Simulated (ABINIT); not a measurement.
# MgO (Fm-3m): a self-consistent loop beyond G0W0, cycle by cycle, part 2 of 3

How far does self-consistency move the gap of MgO (Fm-3m)?

ABINIT 10.8.3; PBE and many-body steps on it, plane waves. Known limits of the many-body steps: not at the basis limit.

So far. Step 5 (evGW0, cycle 1): Against G0W0 in ABINIT (6×6×6 mesh, 144 bands, screening to 261.2 eV, Godby-Needs plasmon pole), the gap moves by +0.503 eV. This first cycle still uses the starting levels; it takes the full correction, at all points of the mesh, and its linearised value is 7.253 eV. Step 6 (evGW0, cycle 2): Against the cycle before, the gap moves by −0.120 eV.

## 7. evGW0, cycle 3

Level of this step: evGW0 on PBE, plane waves, norm-conserving pseudopotentials (ABINIT).

File run.abi:

```
acell 3*1.0 Angstrom
rprim 
  -0.000000000000 2.097001392700 2.097001392700
  2.097001392700 0.000000000000 2.097001392700
  2.097001392700 2.097001392700 0.000000000000
ntypat 2
znucl 12 8
natom 2
typat 1 2
xred 
  0.000000000000 0.000000000000 0.000000000000
  0.500000000000 0.500000000000 0.500000000000
pp_dirpath "pseudos"
pseudos "Mg.upf, O.upf"
ecut 38
ngkpt 6 6 6
nshiftk 1
shiftk 0 0 0
kptopt 1
chksymbreak 0
istwfk *1
occopt 1
irdwfk 1
optdriver 4
nband 144
gwcalctyp 10
ecutsigx 38
symsigma 1
nkptgw 16
kptgw 
  0.0000000000 0.0000000000 0.0000000000
  0.1666666667 0.0000000000 0.0000000000
  0.3333333333 0.0000000000 0.0000000000
  0.5000000000 0.0000000000 0.0000000000
  0.1666666667 0.1666666667 0.0000000000
  0.3333333333 0.1666666667 0.0000000000
  0.5000000000 0.1666666667 0.0000000000
  -0.3333333333 0.1666666667 0.0000000000
  -0.1666666667 0.1666666667 0.0000000000
  0.3333333333 0.3333333333 0.0000000000
  0.5000000000 0.3333333333 0.0000000000
  -0.3333333333 0.3333333333 0.0000000000
  0.5000000000 0.5000000000 0.0000000000
  0.5000000000 0.3333333333 0.1666666667
  -0.3333333333 0.3333333333 0.1666666667
  -0.3333333333 0.5000000000 0.1666666667
bdgw 
  1 15
  1 15
  1 15
  1 15
  1 15
  1 15
  1 15
  1 15
  1 15
  1 15
  1 15
  1 15
  1 15
  1 15
  1 15
  1 15
ecuteps 9.6
irdscr 1
ppmodel 1
irdqps 1
indata_prefix "in"
outdata_prefix "out"
tmpdata_prefix "tmp"
```

Run with:

```console
$ OMP_NUM_THREADS=1 mpirun -n 8 abinit run.abi > log
```

The program printed:

```text
.Version 10.8.3 of ABINIT. v10.8.2 released Aug 2026.

 Symmetries : space group Fm -3 m (#225); Bravais cF (face-center cubic)
[... echo of the input left out ...]
== DATASET  1 ==================================================================
-   mpi_nproc: 8, omp_nthreads: 1 (-1 if OMP is not activated)

--- !DatasetInfo
iteration_state: {dtset: 1, }
dimensions: {natom: 2, nkpt: 16, mband: 144, nsppol: 1, nspinor: 1, nspden: 1, mpw: 1411, }
cutoff_energies: {ecut:  38.0, pawecutdg:  -1.0, }
[...]
.  kptgw no:  3; Maximum DeltaE = (  -0.867  -1.278) for band index:  1
[...]
.  kptgw no: 15; Maximum DeltaE = (  -1.416   0.292) for band index:  1
.  kptgw no: 16; Maximum DeltaE = (  -0.119  -3.469) for band index:  1

== END DATASET(S) ==============================================================
================================================================================

 -outvars: echo values of variables after computation  --------
           etotal      0.0000000000E+00
            nband         144
             nkpt          16
          spgroup         225
 [... the other variables as echoed above ...]

 Calculation completed.
```

Elapsed: 7.3 min, on 8 MPI ranks of Intel Xeon Platinum 8488C (Sapphire Rapids), shared host; peak memory 2.2 GiB.

This step gave:

```yaml
quasiparticle_gap_on_the_mesh: 7.634 eV
gap_of_the_density_functional_on_the_mesh: 4.895 eV
k_of_the_valence_top: 0, 0, 0
k_of_the_conduction_bottom: 0, 0, 0
least_direct_quasiparticle_gap_on_the_computed_points: 7.634 eV
```

Against the cycle before, the gap moves by −0.002 eV.

## 8. Screening, 6×6×6 mesh, 144 bands, screening to 261.2 eV

This step: RPA screening on PBE, plane waves, norm-conserving pseudopotentials.

File run.abi:

```
acell 3*1.0 Angstrom
rprim 
  -0.000000000000 2.097001392700 2.097001392700
  2.097001392700 0.000000000000 2.097001392700
  2.097001392700 2.097001392700 0.000000000000
ntypat 2
znucl 12 8
natom 2
typat 1 2
xred 
  0.000000000000 0.000000000000 0.000000000000
  0.500000000000 0.500000000000 0.500000000000
pp_dirpath "pseudos"
pseudos "Mg.upf, O.upf"
ecut 38
ngkpt 6 6 6
nshiftk 1
shiftk 0 0 0
kptopt 1
chksymbreak 0
istwfk *1
occopt 1
irdwfk 1
optdriver 3
nband 144
ecuteps 9.6
inclvkb 2
awtr 1
symchi 1
gwcalctyp 10
mbpt_sciss 3.232 eV
nqptdm 1
qptdm 
  0 0 0
indata_prefix "in"
outdata_prefix "out"
tmpdata_prefix "tmp"
```

The program printed:

```text
.Version 10.8.3 of ABINIT. v10.8.2 released Aug 2026.

 Symmetries : space group Fm -3 m (#225); Bravais cF (face-center cubic)
[... echo of the input left out ...]
== DATASET  1 ==================================================================
-   mpi_nproc: 8, omp_nthreads: 1 (-1 if OMP is not activated)

--- !DatasetInfo
iteration_state: {dtset: 1, }
dimensions: {natom: 2, nkpt: 16, mband: 144, nsppol: 1, nspinor: 1, nspden: 1, mpw: 1411, }
cutoff_energies: {ecut:  38.0, pawecutdg:  -1.0, }
electrons: {nelect:   1.60000000E+01, charge:   0.00000000E+00, occopt:   1.00000000E+00, tsmear:   1.00000000E-02, }

 SCREENING: Calculation of the susceptibility and dielectric matrices

 Based on a program developped by R.W. Godby, V. Olevano, G. Onida, and L. Reining.
 Incorporated in ABINIT by V. Olevano, G.-M. Rignanese, and M. Torrent.
.Using double precision arithmetic ; gwpc =  8

[... cell and pseudopotentials left out ...]
--------------------------------------------------------------------------------

 ==== K-mesh for the wavefunctions ====
 Number of points in the irreducible wedge :    16
[... list of points left out ...]
 Together with 48 symmetry operations and time-reversal symmetry
 yields   216 points in the full Brillouin Zone.

 ==== Q-mesh for the screening function ====
 Number of points in the irreducible wedge :    16
[... list of points left out ...]
 Together with 48 symmetry operations and time-reversal symmetry
 yields   216 points in the full Brillouin Zone.

 setmesh: FFT mesh size selected  =    24x   24x   24
          total number of points  =        13824

 vcoul_init : cutoff-mode = AUXILIARY_FUNCTION
 q-points for optical limit:   1
     1)      0.000010    0.000020    0.000030

 Dielectric matrix will be calculated only for some
 selected q points provided by the user through the input variables
 nqptdm and qptdm

- screening: taking advantage of time-reversal symmetry
- Maximum band index for partially occupied states nbvw = 8
- Remaining bands to be divided among processors   nbcw = 136
- Number of bands treated by each node ~17

 rdqps: reading QP wavefunctions of the previous step
        looking for file in_QPS
 file not found, 1st iteration initialized with KS eigenelements

 screening : performing a first self-consistency
 update of the energies in W by a scissor operator
 applying a scissor operator of [eV] :   3.232

 Number of electrons calculated from density =   16.0000; Expected =   16.0000
 average of density, n =  0.128557
 r_s =    1.2291
 omega_plasma =   34.5863 [eV]

 calculating chi0 at frequencies [eV] :
  1    0.000000E+00    0.000000E+00
  2    0.000000E+00    3.458631E+01

--------------------------------------------------------------------------------
  q-point number  1        q = ( 0.000000, 0.000000, 0.000000) [r.l.u.]
--------------------------------------------------------------------------------
[... chi0 elements left out ...]
 For q-point:  0.000010 0.000020 0.000030
  dielectric constant =   2.6033
  dielectric constant without local fields =   2.7582

  Average fulfillment of the sum rule on Im[epsilon] for q-point    1 :     86.89  [%]
[... wings left out ...]
== END DATASET(S) ==============================================================
================================================================================

 -outvars: echo values of variables after computation  --------
           etotal      0.0000000000E+00
            nband         144
             nkpt          16
          spgroup         225
 [... the other variables as echoed above ...]

 Calculation completed.
```

Elapsed: 3.5 s, on 8 MPI ranks; peak memory 1.3 GiB; 26 s of CPU time.

Numbers from this step:

```
ε∞ with local fields, on this mesh, along the program's q direction : 2.603
the same without local fields                                       : 2.758
plasma frequency                                                    : 34.59 eV
plane waves in the screening matrix                                 : 169
```

This screening uses the functional's bands under a rigid shift, the mean opening of the cycle before.

## 9. Screening, 6×6×6 mesh, 144 bands, screening to 261.2 eV

This step: RPA screening on PBE from quasiparticle energies, plane waves, norm-conserving pseudopotentials.

Edit run.abi of step 8 so:

```diff
@@ -29,7 +29,21 @@
 symchi 1
+irdqps 1
 gwcalctyp 10
-mbpt_sciss 3.232 eV
-nqptdm 1
+nqptdm 15
 qptdm 
-  0 0 0
+  0.1666666667 0.0000000000 0.0000000000
+  0.3333333333 0.0000000000 0.0000000000
+  0.5000000000 0.0000000000 0.0000000000
+  0.1666666667 0.1666666667 0.0000000000
+  0.3333333333 0.1666666667 0.0000000000
+  0.5000000000 0.1666666667 0.0000000000
+  -0.3333333333 0.1666666667 0.0000000000
+  -0.1666666667 0.1666666667 0.0000000000
+  0.3333333333 0.3333333333 0.0000000000
+  0.5000000000 0.3333333333 0.0000000000
+  -0.3333333333 0.3333333333 0.0000000000
+  0.5000000000 0.5000000000 0.0000000000
+  0.5000000000 0.3333333333 0.1666666667
+  -0.3333333333 0.3333333333 0.1666666667
+  -0.3333333333 0.5000000000 0.1666666667
 indata_prefix "in"
```

File mrgscr.stdin:

```
2
merged
q0_SCR
out_SCR
1
```

Run with:

```console
$ OMP_NUM_THREADS=1 mpirun -n 8 abinit run.abi > log; mrgscr < mrgscr.stdin
```

The program printed:

```text
.Version 10.8.3 of ABINIT. v10.8.2 released Aug 2026.

 Symmetries : space group Fm -3 m (#225); Bravais cF (face-center cubic)
[... echo of the input left out ...]
== DATASET  1 ==================================================================
-   mpi_nproc: 8, omp_nthreads: 1 (-1 if OMP is not activated)

--- !DatasetInfo
iteration_state: {dtset: 1, }
dimensions: {natom: 2, nkpt: 16, mband: 144, nsppol: 1, nspinor: 1, nspden: 1, mpw: 1411, }
cutoff_energies: {ecut:  38.0, pawecutdg:  -1.0, }
[...]
q-point number  1        q = ( 0.166667, 0.000000, 0.000000) [r.l.u.]
--------------------------------------------------------------------------------
[... chi0 elements left out ...]
  Average fulfillment of the sum rule on Im[epsilon] for q-point    2 :    104.94  [%]

--------------------------------------------------------------------------------
  q-point number  2        q = ( 0.333333, 0.000000, 0.000000) [r.l.u.]
--------------------------------------------------------------------------------
[... chi0 elements left out ...]
  Average fulfillment of the sum rule on Im[epsilon] for q-point    3 :     98.31  [%]

 [... 13 further q-points ...]
```

Elapsed: 52 s, on 8 MPI ranks; peak memory 1.5 GiB; 6.9 min of CPU time.

This step gave:

```yaml
plasma_frequency: 34.59 eV
plane_waves_in_the_screening_matrix: 169
```

This screening reads the quasiparticle levels of the cycle before.

## 10. evGW, cycle 1

This step: evGW on PBE, plane waves, norm-conserving pseudopotentials.

Edit run.abi of step 9 so:

```diff
@@ -23,12 +23,10 @@
 irdwfk 1
-optdriver 3
+optdriver 4
 nband 144
-ecuteps 9.6
-inclvkb 2
-awtr 1
-symchi 1
-irdqps 1
 gwcalctyp 10
-nqptdm 15
-qptdm 
+ecutsigx 38
+symsigma 1
+nkptgw 16
+kptgw 
+  0.0000000000 0.0000000000 0.0000000000
   0.1666666667 0.0000000000 0.0000000000
@@ -48,2 +46,23 @@
   -0.3333333333 0.5000000000 0.1666666667
+bdgw 
+  1 15
+  1 15
+  1 15
+  1 15
+  1 15
+  1 15
+  1 15
+  1 15
+  1 15
+  1 15
+  1 15
+  1 15
+  1 15
+  1 15
+  1 15
+  1 15
+ecuteps 9.6
+irdscr 1
+ppmodel 1
+irdqps 1
 indata_prefix "in"
```

Run with:

```console
$ OMP_NUM_THREADS=1 mpirun -n 8 abinit run.abi > log
```

The program printed:

```text
.Version 10.8.3 of ABINIT. v10.8.2 released Aug 2026.

 Symmetries : space group Fm -3 m (#225); Bravais cF (face-center cubic)
[... echo of the input left out ...]
== DATASET  1 ==================================================================
-   mpi_nproc: 8, omp_nthreads: 1 (-1 if OMP is not activated)

--- !DatasetInfo
iteration_state: {dtset: 1, }
dimensions: {natom: 2, nkpt: 16, mband: 144, nsppol: 1, nspinor: 1, nspden: 1, mpw: 1411, }
cutoff_energies: {ecut:  38.0, pawecutdg:  -1.0, }
[...]
.  kptgw no:  9; Maximum DeltaE = (-241.555 -89.649) for band index:  1
[...]
.  kptgw no: 15; Maximum DeltaE = (  12.413  -2.641) for band index:  1
.  kptgw no: 16; Maximum DeltaE = (  12.359  -2.028) for band index:  1

== END DATASET(S) ==============================================================
================================================================================

 -outvars: echo values of variables after computation  --------
           etotal      0.0000000000E+00
            nband         144
             nkpt          16
          spgroup         225
 [... the other variables as echoed above ...]

 Calculation completed.
```

Wall time 7.3 min (8 MPI ranks); peak memory 2.2 GiB.

This step gave:

```
quasiparticle gap on the mesh                         : 8.263 eV
gap of the density functional on the mesh             : 4.895 eV
k of the valence top                                  : 0, 0, 0
k of the conduction bottom                            : 0, 0, 0
least direct quasiparticle gap on the computed points : 8.263 eV
```

Against G0W0 in ABINIT (6×6×6 mesh, 144 bands, screening to 261.2 eV, Godby-Needs plasmon pole), the gap moves by +1.010 eV.

## 11. Screening, 6×6×6 mesh, 144 bands, screening to 261.2 eV

This step: RPA screening on PBE, plane waves, norm-conserving pseudopotentials.

File run.abi:

```
acell 3*1.0 Angstrom
rprim 
  -0.000000000000 2.097001392700 2.097001392700
  2.097001392700 0.000000000000 2.097001392700
  2.097001392700 2.097001392700 0.000000000000
ntypat 2
znucl 12 8
natom 2
typat 1 2
xred 
  0.000000000000 0.000000000000 0.000000000000
  0.500000000000 0.500000000000 0.500000000000
pp_dirpath "pseudos"
pseudos "Mg.upf, O.upf"
ecut 38
ngkpt 6 6 6
nshiftk 1
shiftk 0 0 0
kptopt 1
chksymbreak 0
istwfk *1
occopt 1
irdwfk 1
optdriver 3
nband 144
ecuteps 9.6
inclvkb 2
awtr 1
symchi 1
gwcalctyp 10
mbpt_sciss 3.930 eV
nqptdm 1
qptdm 
  0 0 0
indata_prefix "in"
outdata_prefix "out"
tmpdata_prefix "tmp"
```

The program printed:

```text
.Version 10.8.3 of ABINIT. v10.8.2 released Aug 2026.

 Symmetries : space group Fm -3 m (#225); Bravais cF (face-center cubic)
[... echo of the input left out ...]
== DATASET  1 ==================================================================
-   mpi_nproc: 8, omp_nthreads: 1 (-1 if OMP is not activated)

--- !DatasetInfo
iteration_state: {dtset: 1, }
dimensions: {natom: 2, nkpt: 16, mband: 144, nsppol: 1, nspinor: 1, nspden: 1, mpw: 1411, }
cutoff_energies: {ecut:  38.0, pawecutdg:  -1.0, }
[...]
[... chi0 elements left out ...]
 For q-point:  0.000010 0.000020 0.000030
  dielectric constant =   2.5378
  dielectric constant without local fields =   2.6832

  Average fulfillment of the sum rule on Im[epsilon] for q-point    1 :     87.64  [%]
[... wings left out ...]
== END DATASET(S) ==============================================================
================================================================================

 -outvars: echo values of variables after computation  --------
           etotal      0.0000000000E+00
            nband         144
             nkpt          16
          spgroup         225
 [... the other variables as echoed above ...]

 Calculation completed.
```

Run time: 3.2 s. Hardware: 8 MPI ranks; peak memory 1.4 GiB; 24 s of CPU time.

Numbers from this step:

```yaml
eps_infinity_with_local_fields_on_this_mesh_along_the_program_s_q_direction: 2.538
the_same_without_local_fields: 2.683
plasma_frequency: 34.59 eV
plane_waves_in_the_screening_matrix: 169
```

This screening uses the functional's bands under a rigid shift, the mean opening of the cycle before.

(Continued in part 3 of 3.)

[Paths, hosts, dates, memory and timing lines, banners, echoed tables and standing remarks are left out of the program output.]

[Logs are printed without paths, hosts, clocks, repeated set-up lines and the standing remarks that a program may print on its own settings, such as how far it seeks lower states.]

[Runs of the session that timed out or met a known fault of the program may be left out.]

[Hosts, paths, dates, database ids (printed as entryN), source tags and the programs' standing remarks are cut or masked in the printed files.]

[G0W0 gaps are taken among the corrected bands and points alone; a level outside them can change the order at an edge.]

[Where the unnamed code stands beside ABINIT at settings called matched, ABINIT's density can come from a denser mesh and the files from another edition; pairs whose starting gaps differed by over 0.03 eV were left out, so agreement reads better than it is.]
